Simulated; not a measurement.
**Optical spectrum of MoI2O2 (model structure), level by level**

How far do the settings move the optical read-outs of MoI2O2 (model structure)? The structure is a model built here, which may or may not match a known phase.

Program: an electronic-structure code. Level of theory: DFT, PBE, plane-wave PAW, default files, scalar-relativistic, independent-particle optical response without local fields. Results are calculated unless marked as measured.

## 1. Set-up

The cell holds 5 atoms: 2 I, 1 Mo and 2 O. Cell: a = 3.701 Å, b = 3.856 Å, c = 34.355 Å, α = 90.0°, β = 90.0°, γ = 90.0°. All W replaced by Mo in a single layer of WI2O2. Vacuum lies along c. The height across the vacuum is the one that the program set for its solve, not the one typed.

## 2. Relaxation

Spectra hang on bond lengths, so the cell is first brought to its minimum.

This step: DFT, PBE, plane-wave PAW, default files, scalar-relativistic, relaxation.

The input, input.yaml:

```yaml
crystal:
  lattice:
    - [3.70121734, 0.0, 0.0]
    - [0.0, 3.85574741, 0.0]
    - [0.0, 0.0, 21.34500075]
  atoms:
    - { symbol: I, position: [0.0, 0.0, 0.62362897] }
    - { symbol: I, position: [0.0, 0.0, 0.37637103] }
    - { symbol: Mo, position: [0.0, 0.0, 0.5] }
    - { symbol: O, position: [0.5, 0.0, 0.5] }
    - { symbol: O, position: [0.0, 0.5, 0.5] }
  periodic: [true, true, false]
kpoints:
  mp_grid: { grid: [7, 7, 1] }
scf:
  occupations: { method: fermi_dirac, width: 0.05 }
hamiltonian:
  xc: pbe
  pseudopotentials: { kind: paw }
output:
  forces: true
  stress: true
relax:
  f_tol: 0.02
  max_steps: 50
  cell: {}
```

Started as:

```bash
dft run input.yaml --threads 4 --pin off --max-ram 8192MiB --backend cpu --events-out ev --progress --plain --runs-dir out
```

Numbers of over 12 decimals in the logs are rounded to 6 here.

The log of the run:

```text
[...]
cell:  # Å, volume = 496.3490 Å³
    - [3.800934, 0, 0]
    - [0, 3.801030, 0]
    - [0, 0, 34.355442]
  atoms:
    - { symbol: I, position: [-1.5013475608634998e-18, 0, 0.390374] }
    - { symbol: I, position: [1.5013475608634998e-18, 0, 0.230925] }
    - { symbol: Mo, position: [0, 0, 0.310649] }
    - { symbol: O, position: [0.500000, 0, 0.310649] }
    - { symbol: O, position: [0, 0.5, 0.310649] }
[key lines of the parts left out:]
SCF converged after 8 iterations
Free energy (F): -21117.410421 eV
Fermi energy:    -5.301892 eV
P = ½ c Tr σ = 0.0007 N/m
```

The job ended after 29 s (4 threads of Arm Neoverse V2, shared host; peak memory 0.95 GiB).

With the open boundary the program solves in a cell lengthened to 34.4 Å along the normal; volumes below are of that cell.

The steps of the relaxation:

```csv
step,energy less that of the first step (eV),largest force component (eV/Å),volume (Å³)
1,0.0000,1.0092,490.29
2,-0.1239,0.5290,496.06
3,-0.1745,0.1548,495.93
4,-0.1788,0.0023,496.92
5,-0.1792,0.0005,496.10
6*,-0.1823,0.0005,496.10
7,-0.1823,0.0000,496.35
8*,-0.1823,0.0000,496.35
```

Relaxation steps marked * repeat the geometry before them on a plane-wave basis chosen anew for their cell, so energy and pressure can jump there.

The run keeps the 8 symmetry operations that it works with, so distortions that break them were not tested.

| cell as run | before | after | change |
| --- | --- | --- | --- |
| a (Å) | 3.701 | 3.801 | +2.7 % |
| b (Å) | 3.856 | 3.801 | -1.4 % |

The atoms that moved most (Å, along periodic axes as changes of fractional coordinates times the final cell, across vacuum about the mean position):

```csv
atom,dx,dy,dz,length
I2,0.000,0.000,-0.100,0.100
I1,0.000,0.000,0.100,0.100
```

The relaxed structure:

```xyz
5
Lattice="3.8009 0.0000 0.0000 0.0000 3.8010 0.0000 0.0000 0.0000 34.3554" Properties=species:S:1:pos:R:3
I     0.0000    0.0000   13.4115
I     0.0000    0.0000    7.9335
Mo    0.0000    0.0000   10.6725
O     1.9005    0.0000   10.6725
O     0.0000    1.9005   10.6725
```

The relaxation ends with a largest force component of 4.4e-5 eV/Å.

## 3. Spectrum

The spectrum is a sum over vertical transitions between filled and empty bands at the fixed density, so many empty bands are needed.

This step: DFT, PBE, plane-wave PAW, default files, scalar-relativistic, independent-particle optical response without local fields.

The input, input.yaml:

```yaml
crystal:
  lattice:
    - [3.800933724, 0.0, 0.0]
    - [0.0, 3.8010304991, 0.0]
    - [0.0, 0.0, 20.48]
  atoms:
    - { symbol: I, position: [0.0, 0.0, 0.6337384332] }
    - { symbol: I, position: [0.0, 0.0, 0.3662615668] }
    - { symbol: Mo, position: [0.0, 0.0, 0.5] }
    - { symbol: O, position: [0.5, 0.0, 0.5] }
    - { symbol: O, position: [0.0, 0.5, 0.5] }
kpoints:
  mp_grid: { grid: [9, 9, 1] }
scf:
  occupations: { method: fermi_dirac, width: 0.1 }
hamiltonian:
  xc: pbe
  pseudopotentials: { kind: paw }
output:
  optics:
    e_range: [0, 10]
    de: 0.05
    sigma: 0.1
    drude_damping: 0.05
    nscf_kmesh: { grid: [14, 14, 1] }
    bands: { spectra_wanted_up_to: 10 }
```

The log of the run:

```text
[...]
Crystal: 5 atoms, lattice volume = 295.884 Å³
Basis set: ecut = 420 eV, 5813 PW (Γ)
Bands: 36, of which v1, the nominal top of the filled ones, is band 30 counted from 1 (29 counted from 0)
[...]
k-points: 25 of 81
[...]
SCF 1 converged in 12 iterations: F = -21117.449866 eV  dr2 = 1.45e-12
[...]
SCF converged after 12 iterations
Free energy (F): -21117.449866 eV
[...]
Fermi energy:    -0.374199 eV
[...]
(head of the table of spectra)
# intraband_term = drude
# n_periodic_directions = 2
# eps1_interband_at_0(xx yy zz xy xz yz) = 16.707971 16.707422 10.466423 0.000000 0.000000 0.000000
# eps1_interband_at_0_completed(xx yy zz) = 16.767853 16.767302 10.530799
# k_sum = mesh_cells
# eps2_relative_error = 0.0023
# drude_weight_relative_error = 0.0083
# eps1_interband_at_0_relative_error = 0.0062
# f_sum_interband_n_eff(xx yy zz) = 29.240111 29.240206 28.154626
# f_sum_interband_n_eff_momentum_only(xx yy zz) = 23.809491 23.809528 23.385296
# fermi_ev = -0.370706
# fermi_mp_grid = 14 14 1
# fermi_mp_shift = 0 0 0
# occupation_method = fermi_dirac
# smearing_width_ev = 1e-1
# drude_damping_ev = 5e-2
# drude_plasma_energy_squared_ev2(xx yy zz xy xz yz) = 2.627745 2.626605 0.000000 0.000000 0.000000 0.000000
# drude_plasma_energy_ev(xx yy zz) = 1.621032 1.620680 0.000000
# f_sum_intraband_n_eff(xx yy zz) = 0.563885 0.563640 0.000000
# f_sum_n_eff(xx yy zz) = 29.803996 29.803846 28.154626 of n_electrons = 60.000000
```

It took 89 s on 4 threads; peak memory 2.1 GiB.

Read-outs, printed or worked out from the files:

| Quantity | Value |
| --- | --- |
| strongest absorbance peak | 1.312 eV |
| peak absorbance | 30.03 % |
| bands summed | 77 |
| spectra valid up to | 16.65 eV |
| program's estimate of the k-sum error in Im epsilon | 0.23 % |
| electrons in the f-sum | 29.80 |

The absorbance of the free sheet, E ∥ x or y has structure finer than the step of the table below, so its rows give means over 0.25 eV, whole bins alone (the curve runs from 0.3 to 10 eV). Peaks (eV: height): 1.300: 29.9, 8.300: 18.0.

Absorbance of the free sheet, E ∥ x or y against photon energy; means over each step:

photon energy (eV), absorbance of the free sheet, E ∥ x or y (%) and a bar:
```
     0.50        0.8 #
     0.75        0.4 
     1.00        1.1 #
     1.25       21.6 ##############################
     1.50       17.8 #########################
     1.75        8.1 ###########
     2.00        4.2 #####
     2.25        3.2 ####
     2.50        3.4 ####
     2.75        3.2 ####
     3.00        3.1 ####
     3.25        3.2 ####
     3.50        3.4 ####
     3.75        3.6 #####
     4.00        4.0 #####
     4.25        4.9 ######
     4.50        5.5 #######
     4.75        3.9 #####
     5.00        2.8 ###
     5.25        2.9 ####
     5.50        4.2 #####
     5.75        5.9 ########
     6.00        4.9 ######
     6.25        4.5 ######
     6.50        4.1 #####
     6.75        3.7 #####
     7.00        5.0 #######
     7.25        9.8 #############
     7.50        9.8 #############
     7.75       11.3 ###############
     8.00       16.6 #######################
     8.25       17.6 ########################
     8.50       16.8 #######################
     8.75       15.4 #####################
     9.00       15.9 ######################
     9.25       15.8 ######################
     9.50       16.8 #######################
     9.75       16.5 #######################
```

## 4. Spin-orbit coupling

Does spin-orbit coupling matter here? It needs spinor wave functions, so it costs several times more.

This step: DFT, PBE, plane-wave PAW, default files, with spin-orbit coupling, independent-particle optical response without local fields.

Changes to input.yaml since step 3:

```diff
@@ -17,3 +17,6 @@
   xc: pbe
-  pseudopotentials: { kind: paw }
+  pseudopotentials: { kind: paw_fr }
+magnetization:
+  noncollinear: true
+  spin_orbit: true
 output:
```

The log of the run:

```text
[...]
Crystal: 5 atoms, lattice volume = 295.884 Å³
Basis set: ecut = 420 eV, 5813 PW (Γ)
Bands: 72, of which v1, the nominal top of the filled ones, is band 60 counted from 1 (59 counted from 0)
[...]
k-points: 25 of 81
[...]
SCF 1 converged in 13 iterations: F = -21124.750510 eV  dr2 = 7.72e-12
[...]
SCF converged after 13 iterations
Magnetization: |M| = 0.0000 μB,  M = (+0.0000, +0.0000, +0.0000) μB
[...]
Free energy (F): -21124.750510 eV
[...]
Fermi energy:    -0.306795 eV
[...]
(head of the table of spectra)
# intraband_term = drude
# n_periodic_directions = 2
[...]
# eps1_interband_at_0_completed(xx yy zz) = 37.850995 37.846085 10.259282
# k_sum = mesh_cells
# eps2_relative_error = 0.0020
# drude_weight_relative_error = 0.0100
# eps1_interband_at_0_relative_error = 0.0037
# f_sum_interband_n_eff(xx yy zz) = 29.080267 29.080358 28.002964
# f_sum_interband_n_eff_momentum_only(xx yy zz) = 23.707680 23.707829 23.288941
# fermi_ev = -0.300255
# fermi_mp_grid = 14 14 1
# fermi_mp_shift = 0 0 0
# occupation_method = fermi_dirac
# smearing_width_ev = 1e-1
# drude_damping_ev = 5e-2
[...]
# drude_plasma_energy_ev(xx yy zz) = 1.592466 1.592094 0.000000
# f_sum_intraband_n_eff(xx yy zz) = 0.544186 0.543932 0.000000
# f_sum_n_eff(xx yy zz) = 29.624452 29.624290 28.002964 of n_electrons = 60.000000
```

Run time: 20 min. Hardware: 4 threads; peak memory 7.1 GiB.

This step gave:

* strongest absorbance peak: 1.327 eV
* peak absorbance: 22.91 %
* bands summed: 153
* spectra valid up to: 16.90 eV
* program's estimate of the k-sum error in Im epsilon: 0.2 %
* electrons in the f-sum: 29.62

Bands touch or overlap by little at this level, so the carriers are few and their weight hangs on smearing, mesh and functional.

The absorbance of the free sheet has structure finer than the step of the table below, so its rows give means over 0.25 eV, whole bins alone (the curve runs from 0.3 to 10 eV). Peaks (eV: height): base run 1.300: 29.9, 8.300: 18.0; spin-orbit coupling 1.350: 22.6, 9.600: 17.1.

The runs together. Absorbance of the free sheet against photon energy; means over each step:

```csv
photon energy (eV),base run (%),spin-orbit coupling (%)
0.50,0.810,1.55
0.75,0.381,1.72
1.00,1.06,5.76
1.25,21.6,17.4
1.50,17.8,14.9
1.75,8.13,8.73
2.00,4.19,5.87
2.25,3.20,4.06
2.50,3.38,3.29
2.75,3.17,3.41
3.00,3.12,3.41
3.25,3.21,3.35
3.50,3.42,3.35
3.75,3.58,3.58
4.00,3.97,3.98
4.25,4.90,4.79
4.50,5.45,5.58
4.75,3.94,4.26
5.00,2.78,3.01
5.25,2.92,2.80
5.50,4.22,3.92
5.75,5.88,5.97
6.00,4.87,4.62
6.25,4.54,4.50
6.50,4.14,4.25
6.75,3.66,4.09
7.00,5.00,6.47
7.25,9.77,9.04
7.50,9.81,9.99
7.75,11.3,12.6
8.00,16.6,15.4
8.25,17.6,16.1
8.50,16.8,15.6
8.75,15.4,15.5
9.00,15.9,15.6
9.25,15.8,15.6
9.50,16.8,16.8
9.75,16.5,16.6
```

The strongest peak goes from 1.31 to 1.33 eV, at 14 times the base run's time.

## 5. Open boundary along the normal

A sheet's results per area should not hang on the cell's height; this step tests that.

This step: DFT, PBE, plane-wave PAW, default files, scalar-relativistic, independent-particle optical response without local fields.

Changes to input.yaml since step 4:

```diff
@@ -11,2 +11,3 @@
     - { symbol: O, position: [0.0, 0.5, 0.5] }
+  periodic: [true, true, false]
 kpoints:
@@ -17,6 +18,3 @@
   xc: pbe
-  pseudopotentials: { kind: paw_fr }
-magnetization:
-  noncollinear: true
-  spin_orbit: true
+  pseudopotentials: { kind: paw }
 output:
```

The log of the run:

```text
[...]
Crystal: 5 atoms, lattice volume = 502.134 Å³
Basis set: ecut = 420 eV, 9821 PW (Γ)
Bands: 36, of which v1, the nominal top of the filled ones, is band 30 counted from 1 (29 counted from 0)
[...]
k-points: 25 of 81
[...]
SCF 1 converged in 14 iterations: F = -21117.449912 eV  dr2 = 7.48e-13
[...]
SCF converged after 14 iterations
Free energy (F): -21117.449912 eV
[...]
Fermi energy:    -5.341632 eV
[...]
(head of the table of spectra)
# intraband_term = drude
# n_periodic_directions = 2
[...]
# eps1_interband_at_0_completed(xx yy zz) = 10.294288 10.293657 6.616388
# k_sum = mesh_cells
# eps2_relative_error = 0.0021
# drude_weight_relative_error = 0.0081
# eps1_interband_at_0_relative_error = 0.0065
# f_sum_interband_n_eff(xx yy zz) = 29.493449 29.493588 28.427536
# f_sum_interband_n_eff_momentum_only(xx yy zz) = 23.910202 23.910269 23.508446
# fermi_ev = -5.338129
# fermi_mp_grid = 14 14 1
# fermi_mp_shift = 0 0 0
# occupation_method = fermi_dirac
# smearing_width_ev = 1e-1
# drude_damping_ev = 5e-2
[...]
# drude_plasma_energy_ev(xx yy zz) = 1.244437 1.244165 0.000000
# f_sum_intraband_n_eff(xx yy zz) = 0.563963 0.563717 0.000000
# f_sum_n_eff(xx yy zz) = 30.057413 30.057304 28.427536 of n_electrons = 60.000000
```

It took 3.7 min on 4 threads; peak memory 3.4 GiB; 14 min of CPU time.

Read-outs, printed or worked out from the files:

```
strongest absorbance peak                           : 1.312 eV
peak absorbance                                     : 30.03 %
bands summed                                        : 92
spectra valid up to                                 : 17.36 eV
program's estimate of the k-sum error in Im epsilon : 0.21 %
electrons in the f-sum                              : 30.06
```

The absorbance of the free sheet has structure finer than the step of the table below, so its rows give means over 0.25 eV, whole bins alone (the curve runs from 0.3 to 10 eV). Peaks (eV: height): base run 1.300: 29.9, 8.300: 18.0; open boundary along the normal 1.300: 29.9, 8.300: 18.0.

The runs together. Absorbance of the free sheet against photon energy; means over each step:

```
photon energy (eV)  base run (%)  open boundary along the normal (%)
              0.50         0.810                               0.810
              0.75         0.381                               0.381
              1.00          1.06                                1.06
              1.25          21.6                                21.6
              1.50          17.8                                17.8
              1.75          8.13                                8.13
              2.00          4.19                                4.19
              2.25          3.20                                3.20
              2.50          3.38                                3.38
              2.75          3.17                                3.17
              3.00          3.12                                3.12
              3.25          3.21                                3.21
              3.50          3.42                                3.42
              3.75          3.58                                3.58
              4.00          3.97                                3.97
              4.25          4.90                                4.90
              4.50          5.45                                5.45
              4.75          3.94                                3.94
              5.00          2.78                                2.71
              5.25          2.92                                2.97
              5.50          4.22                                4.37
              5.75          5.88                                5.98
              6.00          4.87                                4.69
              6.25          4.54                                4.25
              6.50          4.14                                3.76
              6.75          3.66                                4.13
              7.00          5.00                                6.04
              7.25          9.77                                9.09
              7.50          9.81                                9.57
              7.75          11.3                                11.7
              8.00          16.6                                16.2
              8.25          17.6                                17.4
              8.50          16.8                                16.8
              8.75          15.4                                15.8
              9.00          15.9                                15.8
              9.25          15.8                                15.8
              9.50          16.8                                16.9
              9.75          16.5                                16.4
```

The strongest peak stays at 1.31 eV, at 2.5 times the base run's time.

(Part 1 of 2 ends here.)

[Logs are printed without paths, hosts, clocks, repeated set-up lines and the standing remarks that a program may print on its own settings, such as how far it seeks lower states.]

[Hosts, paths, dates, database ids (printed as entryN), source tags and the programs' standing remarks are cut or masked in the printed files.]
